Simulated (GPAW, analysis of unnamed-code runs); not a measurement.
## Migration in Be2C (Fm-3m): V_Be hop (3.1 Å), charge −2 (GPAW)

Aim: the barrier of one jump in Be2C (Fm-3m) at charge −2: V_Be hop (3.1 Å). The model is a cell of 48 host atoms with 1 Be taken out; Be is the atom that moves.

Program: GPAW 26.7.0. Level of theory: GPAW plane-wave PAW DFT, PBE; nudged elastic band between two relaxed defect structures at fixed charge in a uniform background. Results are calculated unless marked as measured.

## Step 1: Set-up

The cell holds 47 atoms: 31 Be and 16 C. Cell: a = 7.531 Å, b = 7.531 Å, c = 7.531 Å, α = 109.5°, β = 109.5°, γ = 109.5°. It derives from Be2C (space group Fm-3m). Nearest the centre at fractional (0.125, 0.375, 0.250): C38 at 1.06 Å, Be2 at 1.51 Å, Be18 at 1.54 Å, Be21 at 1.54 Å, C34 at 2.42 Å, C32 at 2.42 Å, C37 at 2.43 Å, C45 at 2.43 Å. The cell carries charge −2.

The cell's shortest repeat is 7.5 Å.

## Step 2: Relaxation of the start point, charge −2

A barrier is counted from a minimum, so both ends are relaxed first. Small random displacements break the symmetry of the ideal sites, so that the defect can distort if it gains by it. The charge of −2 is set by the electron count, and a uniform background keeps the cell neutral.

Input file run.py:

```python
import numpy as np
from ase.io import read, write
from ase.parallel import parprint, world
from gpaw import GPAW, PW
from ase.optimize import BFGS

atoms = read('POSCAR')
calc = GPAW(mode=PW(520),
            xc='PBE',
            kpts={'size': (1, 1, 1), 'gamma': True},
            charge=-2,
            occupations={'name': 'fermi-dirac', 'width': 0.001},
            nbands=72,
            convergence={'density': 1e-05, 'forces': 0.001},
            maxiter=150,
            symmetry='off',
            txt='gpaw.txt')
atoms.calc = calc
opt = BFGS(atoms, trajectory='relax.traj', logfile='-')
done = opt.run(fmax=0.02, steps=80)
parprint('Converged:', done)
energy = atoms.get_potential_energy()
forces = atoms.get_forces()
parprint(f'Energy: {energy:.6f} eV, largest force {np.linalg.norm(forces, axis=1).max():.4f} eV/A')
calc.write('gs.gpw')
write('final.xyz', atoms)
for s in range(calc.get_number_of_spins()):
    parprint('Levels (eV), spin', s, calc.get_eigenvalues(kpt=0, spin=s)[-16:].round(3))
```

Input file POSCAR:

```
Be C 
 1.0000000000000000
    -4.3478587242485922    4.3478587242485887    4.3478587242485762
     4.3478587242485851   -4.3478587242486029    4.3478587242485762
     4.3478587242485940    4.3478587242486135   -4.3478587242485762
 Be  C  
  31  16
Direct
  0.0008899973623200 -0.0037089699461637  0.2490010343812489
  0.0014089059621999  0.2539329539662075  0.0040787344491610
 -0.0027527408533432  0.4951351050898932  0.7474818183732348
 -0.0037832564601759  0.7507418293062315  0.4993901856688052
  0.2496755120898130 -0.0018785088197782  0.0028962718948715
  0.2494427969338381  0.2511701618242292  0.7539187608180633
  0.2542729845501653  0.7501751684004058  0.2520100922844715
  0.5031653511072203  0.0033630893970440  0.7547005199166783
  0.4998361165246415  0.2456963944573556  0.4986092529376593
  0.4991125093245869  0.5003187714188445  0.2536611202154208
  0.4966592114880367  0.7456991807647868 -0.0010376183759468
  0.7534301662762295  0.0006704816925360  0.4987106099470360
  0.7470327009670505  0.2460680789836794  0.2455388187101135
  0.7539622778650799  0.5006894367075992 -0.0004293837383878
  0.7489303290212691  0.7463719303791491  0.7458646520794069
  0.0004715813447909  0.0002891316878688  0.7462888549171439
 -0.0019765103938282  0.2486761021063295  0.4952714718950033
 -0.0019680214718113  0.4979862915089627  0.2521863333156819
  0.0001197553068668  0.7476158443461737  0.0024933688893137
  0.2468854382362511 -0.0047647960934068  0.4968658654625330
  0.2502306331003900  0.2494454722377682  0.2538208343428191
  0.2548448175177067  0.5025532904541372  0.0029203073838811
  0.2520491009217175  0.7481247882158901  0.7476923294189148
  0.5028111535854176  0.0031110983903994  0.2548052970137903
  0.4996836856192962  0.2461391723979511 -0.0032941164328119
  0.5046355876361749  0.5035731385240244  0.7523578413290510
  0.5005290852350777  0.7544329919427706  0.5011663437930453
  0.7468570848816767 -0.0016725533389989 -0.0046507104999957
  0.7481645595077140  0.2495042839304138  0.7528924937128191
  0.7475189014161473  0.4952073627806221  0.4983173510295647
  0.7495910991514206  0.7507323099204135  0.2539779809061984
 -0.0034949421470868  0.0009681791236309 -0.0019245401977793
 -0.0003641024079236  0.2481370757841895  0.7529004552467149
 -0.0030516014576937  0.4954460023124047  0.4962357802422170
 -0.0048753183851955  0.7475825600063081  0.2474155267043119
  0.2479968346848650  0.0020364089936686  0.7522450781881004
  0.2461096339438507  0.2494438685892785  0.5005339484884268
  0.2494391096873985  0.4979033765539826  0.2526817980764415
  0.2538383043138965  0.7541969604165385  0.0038768043722297
  0.4968180187323903  0.0010254772659584  0.4975391807427612
  0.4979457054091904  0.2469022189161643  0.2452420474973575
  0.4998566208808512  0.4962692775260154 -0.0032801226799877
  0.5048648027483702  0.7525042040738554  0.7527523791459798
  0.7471496731947036  0.0006535750970689  0.2466962723731671
  0.7512709480750273  0.2532658011388882 -0.0014276489064831
  0.7544097387785840  0.5006336648350471  0.7508376227574819
  0.7539219748466042  0.7544725810641350  0.5027089200449700
```

Launch:

```bash
> OMP_NUM_THREADS=1 mpirun -n 8 gpaw python run.py > stdout
```

The log of the run:

```text
[shortened: banners, details of potentials and solvers, and blank lines are left out]
Input parameters:
  mode=PW(ecut=520.0),
  charge=-2,
  convergence={'density': 1e-05, 'forces': 0.001},
  kpts=MonkhorstPack(size=(1, 1, 1), gamma=True),
  maxiter=150,
  nbands=72,
  occupations=Occupations(name='fermi-dirac', width=0.001),
  symmetry=Symmetry(point_group=False, time_reversal=False),
  xc=XC(name='PBE')
Atoms  # Å, Bohr magnetons
|    | symbol |         x |         y |         z |    initial magnetic moments |
|  0 |     Be |  1.062626 |  1.102617 | -1.094878 | ( 0.0000,  0.0000,  0.0000) |
|  1 |     Be |  1.115673 | -1.080205 |  1.092457 | ( 0.0000,  0.0000,  0.0000) |
|  2 |     Be |  5.414691 |  1.085199 | -1.109136 | ( 0.0000,  0.0000,  0.0000) |
|  3 |     Be |  5.451846 | -1.109291 |  1.076392 | ( 0.0000,  0.0000,  0.0000) |
|  4 |     Be | -1.081129 |  1.106314 |  1.064794 | ( 0.0000,  0.0000,  0.0000) |
|  5 |     Be |  3.285443 |  3.270422 | -1.101338 | ( 0.0000,  0.0000,  0.0000) |
|  6 |     Be |  3.251817 | -1.060408 |  3.271494 | ( 0.0000,  0.0000,  0.0000) |
|  7 |     Be |  1.108262 |  5.454401 | -1.079017 | ( 0.0000,  0.0000,  0.0000) |
[...]
Unit cell  # Å
| periodic |         x |         y |         z |  lengths |     angles |
|      yes | -4.347859 |  4.347859 |  4.347859 | 7.530712 | 109.471221 |
|      yes |  4.347859 | -4.347859 |  4.347859 | 7.530712 | 109.471221 |
|      yes |  4.347859 |  4.347859 | -4.347859 | 7.530712 | 109.471221 |
Number of symmetries: 1
|   | kind |            matrix            |
| 0 |  E   |  1, 0, 0,  0, 1, 0,  0, 0, 1 |
BZ-sampling:
  Number of BZ points: 1
  Number of IBZ points: 1
  Monkhorst-Pack size: [1, 1, 1]
  Monkhorst-Pack shift: [0, 0, 0]
K-points  # in reciprocal-cell coordinates
|   |                                coordinates |     weight |
| 0 | (  0.00000000,   0.00000000,   0.00000000) | 1.00000000 |
Plane wave coefficients: 4391
Cutoff: 520.0 eV
Spin-components: 1 (collinear spins)
Bands:           72
Projectors:      173
Spin-degeneracy: 2
Datatype:        float64
Density:
  Valence electrons: 126.0
  Components: 1
  Grid points: [40 40 40]
  Charge: -2.0  # |e|
Potential:
  Grid points: [40 40 40]
species:
  Be:
    valence: 2
    | kind |    occ | energy [eV] | rcut [Å] |
    |   2s |  2.000 |      -5.610 |    0.794 |
    |   2p |  0.000 |      -2.018 |    0.794 |
    |    s |        |      21.602 |    0.794 |
    Using partial waves for Be as LCAO basis
  C:
    valence: 4
    | kind |    occ | energy [eV] | rcut [Å] |
    |   2s |  2.000 |     -13.751 |    0.635 |
    |   2p |  2.000 |      -5.284 |    0.635 |
    |    s |        |      13.461 |    0.635 |
    |    p |        |      21.927 |    0.635 |
    |    d |        |       0.000 |    0.635 |
    Using partial waves for C as LCAO basis
Reference energy: -28785.784030  # eV
eigensolver:
  Converge bands: occupied
  niter=2
density mixing:
  MSR1-Mixer
  Pratt-step length: 0.05
  Old densities: 10
  SVD Regularization: 0.005
  Good broyden scale: 1.0
  Trust region scale: 1.0
  Backstep threshold: 4.0
  History deletion threshold: 6.0
  Fourier metric: weight=20.0, sigma=0.015
occupation numbers:
  Fermi-Dirac:
    width: 0.0010  # eV
poisson solver:
  ecut: 4160.0  # eV
  uniform background charge: -2.0  # electrons
xc functional:
Initialization done in: 1.205 s
convergence criteria:
maximum number of iterations: 150
SCF iterations
|iter     | |      energy | eigst |  dens |force |
|iter:   1| | -262.187233 | +0.04 |       |      |
|iter:   2| | -258.995604 | -1.78 | -0.69 |      |
|iter:   3| | -248.301786 | -0.58 | -0.73 |      |
|iter:   4| | -248.365983 | -1.85 | -1.34 |      |
|iter:   5| | -248.392161 | -2.26 | -1.74 |      |
|iter:   6| | -248.368046c| -2.89 | -2.06 |      |
|iter:   7| | -248.368564c| -4.22 | -2.94 |      |
|iter:   8| | -248.368574c| -5.46 | -3.32 |      |
|iter:   9| | -248.368579c| -6.10 | -3.64 |      |
|iter:  10| | -248.368578c| -6.85 | -4.30 |      |
|iter:  11| | -248.368577c| -7.90c| -4.67 |      |
|iter:  12| | -248.368577c| -7.83c| -5.08c|      |
|iter:  13| | -248.368577c| -8.29c| -5.50c|-3.69c|
Converged in 13 steps
SCF loop duration: 3.396 s (0.261 s/step)
Energy contributions relative to reference atoms: (reference = -28785.784030)
Energy contributions:
  Kinetic:         272.736346
  Coulomb:        -164.109955
  Zero:             -1.534143
  External:          0.000000
  Xc:             -355.460825
  Entropy:          -0.000000
  Spinorbit:         0.000000
  Free energy:    -248.368577
  Extrapolated:   -248.368577
dipole moment: (-54.958333, 80.401787, -21.938230)  # |e|*Ang
Fermi level: 9.157
Eigenvalues  # (at kpt = [0.000, 0.000, 0.000])
| band index |      eig [eV] | occ [0-2] |
|          0 |        -6.616 |     2.000 |
[...]
Gap: 0.835 eV
Transition (v -> c):
  (s=0, k=0, n=63, [0.00, 0.00, 0.00]) -> (s=0, k=0, n=64, [0.00, 0.00, 0.00])
No difference between direct/indirect transitions
Forces  # eV/Ang
|        x |        y |        z |
|  0.66888 | -0.03841 |  0.47909 |  # Be   0
|  0.00444 |  0.52360 |  0.29239 |  # Be   1
| -0.36261 | -0.20358 |  0.65736 |  # Be   2
| -0.64452 |  0.80388 | -0.35977 |  # Be   3
| -0.02109 | -0.37239 |  0.12654 |  # Be   4
| -0.64812 | -0.56966 |  0.62420 |  # Be   5
| -0.35681 |  0.18263 | -0.67641 |  # Be   6
| -0.62105 |  0.03320 | -0.55871 |  # Be   7
[...]
Atoms  # Å, Bohr magnetons
|    | symbol |         x |         y |         z |    initial magnetic moments |
|  0 |     Be |  1.072181 |  1.102068 | -1.088034 | ( 0.0000,  0.0000,  0.0000) |
|  1 |     Be |  1.115736 | -1.072725 |  1.096634 | ( 0.0000,  0.0000,  0.0000) |
|  2 |     Be |  5.409511 |  1.082291 | -1.099745 | ( 0.0000,  0.0000,  0.0000) |
|  3 |     Be |  5.442639 | -1.097807 |  1.071253 | ( 0.0000,  0.0000,  0.0000) |
|  4 |     Be | -1.081430 |  1.100994 |  1.066601 | ( 0.0000,  0.0000,  0.0000) |
|  5 |     Be |  3.276184 |  3.262284 | -1.092421 | ( 0.0000,  0.0000,  0.0000) |
|  6 |     Be |  3.246720 | -1.057799 |  3.261831 | ( 0.0000,  0.0000,  0.0000) |
|  7 |     Be |  1.099389 |  5.454875 | -1.086999 | ( 0.0000,  0.0000,  0.0000) |
[...]
Unit cell  # Å
| periodic |         x |         y |         z |  lengths |     angles |
|      yes | -4.347859 |  4.347859 |  4.347859 | 7.530712 | 109.471221 |
|      yes |  4.347859 | -4.347859 |  4.347859 | 7.530712 | 109.471221 |
|      yes |  4.347859 |  4.347859 | -4.347859 | 7.530712 | 109.471221 |
Initialization done in: 0.212 s
[...]
Gap: 1.103 eV
[...]
Forces  # eV/Ang
|        x |        y |        z |
[...]
SCF iterations
|iter     | |      energy | eigst |  dens |force |
[...]
Converged in 11 steps
[...]
Energy contributions relative to reference atoms: (reference = -28785.784030)
Energy contributions:
  Kinetic:         274.212651
  Coulomb:        -166.464821
  Zero:             -1.527912
  External:          0.000000
  Xc:             -356.264857
  Entropy:          -0.000000
[...]
Free energy:    -250.044939
  Extrapolated:   -250.044939
[...]
Fermi level: 9.157
[...]
| band index |      eig [eV] | occ [0-2] |
[...]
Gap: 1.096 eV
[...]
Forces  # eV/Ang
|        x |        y |        z |
[...]
SCF iterations
|iter     | |      energy | eigst |  dens |force |
[...]
Converged in 10 steps
[...]
Energy contributions relative to reference atoms: (reference = -28785.784030)
Energy contributions:
  Kinetic:         274.100467
  Coulomb:        -166.415228
  Zero:             -1.526749
  External:          0.000000
  Xc:             -356.222660
  Entropy:          -0.000000
[...]
Free energy:    -250.064171
  Extrapolated:   -250.064171
[...]
Fermi level: 9.157
[...]
| band index |      eig [eV] | occ [0-2] |
[...]
Gap: 1.094 eV
[...]
Forces  # eV/Ang
|        x |        y |        z |
[...]
SCF iterations
|iter     | |      energy | eigst |  dens |force |
[...]
Converged in 10 steps
[...]
Energy contributions relative to reference atoms: (reference = -28785.784030)
Energy contributions:
  Kinetic:         274.104727
  Coulomb:        -166.435402
  Zero:             -1.525925
  External:          0.000000
  Xc:             -356.218285
  Entropy:          -0.000000
[...]
Free energy:    -250.074886
  Extrapolated:   -250.074886
[...]
Fermi level: 9.157
[...]
| band index |      eig [eV] | occ [0-2] |
[...]
Gap: 1.093 eV
[...]
Forces  # eV/Ang
|        x |        y |        z |
[...]
SCF iterations
|iter     | |      energy | eigst |  dens |force |
[...]
Converged in 9 steps
[...]
Energy contributions relative to reference atoms: (reference = -28785.784030)
Energy contributions:
  Kinetic:         274.100543
  Coulomb:        -166.432527
  Zero:             -1.525308
  External:          0.000000
  Xc:             -356.224586
  Entropy:          -0.000000
[...]
Free energy:    -250.081878
  Extrapolated:   -250.081878
[...]
Fermi level: 9.157
[...]
| band index |      eig [eV] | occ [0-2] |
[...]
Gap: 1.093 eV
[...]
Forces  # eV/Ang
|        x |        y |        z |
[...]
SCF iterations
|iter     | |      energy | eigst |  dens |force |
[...]
Converged in 9 steps
[...]
Energy contributions relative to reference atoms: (reference = -28785.784030)
Energy contributions:
  Kinetic:         274.074519
  Coulomb:        -166.404090
  Zero:             -1.525074
  External:          0.000000
  Xc:             -356.229993
  Entropy:          -0.000000
[...]
Free energy:    -250.084638
  Extrapolated:   -250.084638
[...]
Fermi level: 9.157
[...]
| band index |      eig [eV] | occ [0-2] |
[...]
Gap: 1.093 eV
[...]
Forces  # eV/Ang
|        x |        y |        z |
[...]
SCF iterations
|iter     | |      energy | eigst |  dens |force |
[...]
Converged in 8 steps
[...]
Energy contributions relative to reference atoms: (reference = -28785.784030)
Energy contributions:
  Kinetic:         274.051198
  Coulomb:        -166.380303
  Zero:             -1.525049
  External:          0.000000
  Xc:             -356.231394
  Entropy:          -0.000000
[...]
Free energy:    -250.085549
  Extrapolated:   -250.085549
[...]
Fermi level: 9.157
[...]
| band index |      eig [eV] | occ [0-2] |
[...]
Gap: 1.094 eV
[...]
Forces  # eV/Ang
|        x |        y |        z |
[...]
SCF iterations
|iter     | |      energy | eigst |  dens |force |
[...]
Converged in 8 steps
[...]
Energy contributions relative to reference atoms: (reference = -28785.784030)
Energy contributions:
  Kinetic:         274.042519
  Coulomb:        -166.370782
  Zero:             -1.525058
  External:          0.000000
  Xc:             -356.232833
  Entropy:          -0.000000
[...]
Free energy:    -250.086153
  Extrapolated:   -250.086153
[...]
Fermi level: 9.157
[...]
| band index |      eig [eV] | occ [0-2] |
[...]
Gap: 1.095 eV
[...]
Forces  # eV/Ang
|        x |        y |        z |
[...]
SCF iterations
|iter     | |      energy | eigst |  dens |force |
[...]
Converged in 8 steps
[...]
Energy contributions relative to reference atoms: (reference = -28785.784030)
Energy contributions:
  Kinetic:         274.055366
  Coulomb:        -166.380534
  Zero:             -1.525069
  External:          0.000000
  Xc:             -356.236442
  Entropy:          -0.000000
[...]
Free energy:    -250.086679
  Extrapolated:   -250.086679
[...]
Fermi level: 9.157
[...]
| band index |      eig [eV] | occ [0-2] |
[...]
Gap: 1.097 eV
[...]
Forces  # eV/Ang
|        x |        y |        z |
[...]
SCF iterations
|iter     | |      energy | eigst |  dens |force |
|iter:   1| | -250.087032c| -4.80 |       |      |
|iter:   2| | -250.087012c| -6.66 | -3.51 |      |
|iter:   3| | -250.086949c| -6.00 | -3.56 |      |
|iter:   4| | -250.086943c| -7.05 | -3.94 |      |
|iter:   5| | -250.086942c| -7.39 | -4.34 |      |
|iter:   6| | -250.086942c| -7.87c| -4.74 |      |
|iter:   7| | -250.086942c| -8.56c| -5.28c|-1.61 |
|iter:   8| | -250.086942c| -9.11c| -5.83c|-3.49c|
Converged in 8 steps
SCF loop duration: 2.236 s (0.279 s/step)
Energy contributions relative to reference atoms: (reference = -28785.784030)
Energy contributions:
  Kinetic:         274.080229
  Coulomb:        -166.401499
  Zero:             -1.525077
  External:          0.000000
  Xc:             -356.240595
  Entropy:          -0.000000
  Spinorbit:         0.000000
  Free energy:    -250.086942
  Extrapolated:   -250.086942
dipole moment: (12.034295, -57.315746, 15.339245)  # |e|*Ang
Fermi level: 9.157
Eigenvalues  # (at kpt = [0.000, 0.000, 0.000])
| band index |      eig [eV] | occ [0-2] |
|          0 |        -6.501 |     2.000 |
[...]
Gap: 1.098 eV
Transition (v -> c):
  (s=0, k=0, n=63, [0.00, 0.00, 0.00]) -> (s=0, k=0, n=64, [0.00, 0.00, 0.00])
No difference between direct/indirect transitions
Forces  # eV/Ang
|        x |        y |        z |
|  0.01239 | -0.00016 |  0.00517 |  # Be   0
|  0.00238 |  0.00379 | -0.00094 |  # Be   1
| -0.00441 | -0.00587 |  0.01021 |  # Be   2
| -0.00960 |  0.01200 |  0.00459 |  # Be   3
| -0.00087 | -0.00039 |  0.00251 |  # Be   4
| -0.00763 | -0.00752 |  0.00840 |  # Be   5
| -0.00268 |  0.00225 | -0.00898 |  # Be   6
| -0.00905 | -0.00223 | -0.01122 |  # Be   7
```

The job ended after 41 s (8 MPI ranks of Arm Neoverse V2, shared host; peak memory 1.8 GiB).

The steps of the relaxation:

| step | energy less that of the first step (eV) |
| --- | --- |
| 0 | 0.0000 |
| 1 | -0.7124 |
| 2 | -1.4746 |
| 3 | -1.5555 |
| 4 | -1.6764 |
| 5 | -1.6956 |
| 6 | -1.7063 |
| 7 | -1.7133 |
| 8 | -1.7161 |
| 9 | -1.7170 |
| 10 | -1.7176 |
| 11 | -1.7181 |
| 12 | -1.7184 |

The atoms that moved most (Å):

| atom | dx | dy | dz | length |
| --- | --- | --- | --- | --- |
| Be27 | -0.022 | 0.014 | -0.173 | 0.175 |
| Be26 | -0.008 | -0.169 | -0.028 | 0.172 |
| Be18 | -0.010 | 0.148 | 0.024 | 0.150 |
| Be17 | 0.015 | 0.024 | 0.147 | 0.150 |
| Be21 | 0.142 | -0.018 | 0.015 | 0.143 |
| C38 | -0.068 | -0.079 | 0.083 | 0.133 |
| Be23 | -0.131 | -0.006 | -0.013 | 0.132 |
| C37 | -0.081 | 0.076 | -0.044 | 0.120 |

Neighbours of Be2 at the end:

| atom | distance (Å) |
| --- | --- |
| C38 | 1.816 |
| C33 | 1.888 |
| C45 | 1.894 |
| C32 | 1.895 |
| Be22 | 2.153 |
| Be21 | 2.169 |
| Be18 | 2.170 |
| Be29 | 2.184 |
| Be16 | 2.184 |
| Be28 | 2.195 |

This step gave:

| Item | Value |
| --- | --- |
| highest filled level | 8.531 eV |
| lowest empty level | 9.628 eV |
| r.m.s. move of the farther half of the atoms | 0.04905 Å |
| largest move from the ideal geometry of this structure, a common shift of the far atoms taken out | 0.1655 Å |

The relaxation gained 1.718 eV and ended with a largest force component of 0.013 eV/Å.

[end of part 1 of 3]

[Logs are printed without paths, hosts, clocks, repeated set-up lines and the standing remarks that a program may print on its own settings, such as how far it seeks lower states.]

[Hosts, paths, dates, database ids (printed as entryN), source tags and the programs' standing remarks are cut or masked in the printed files.]
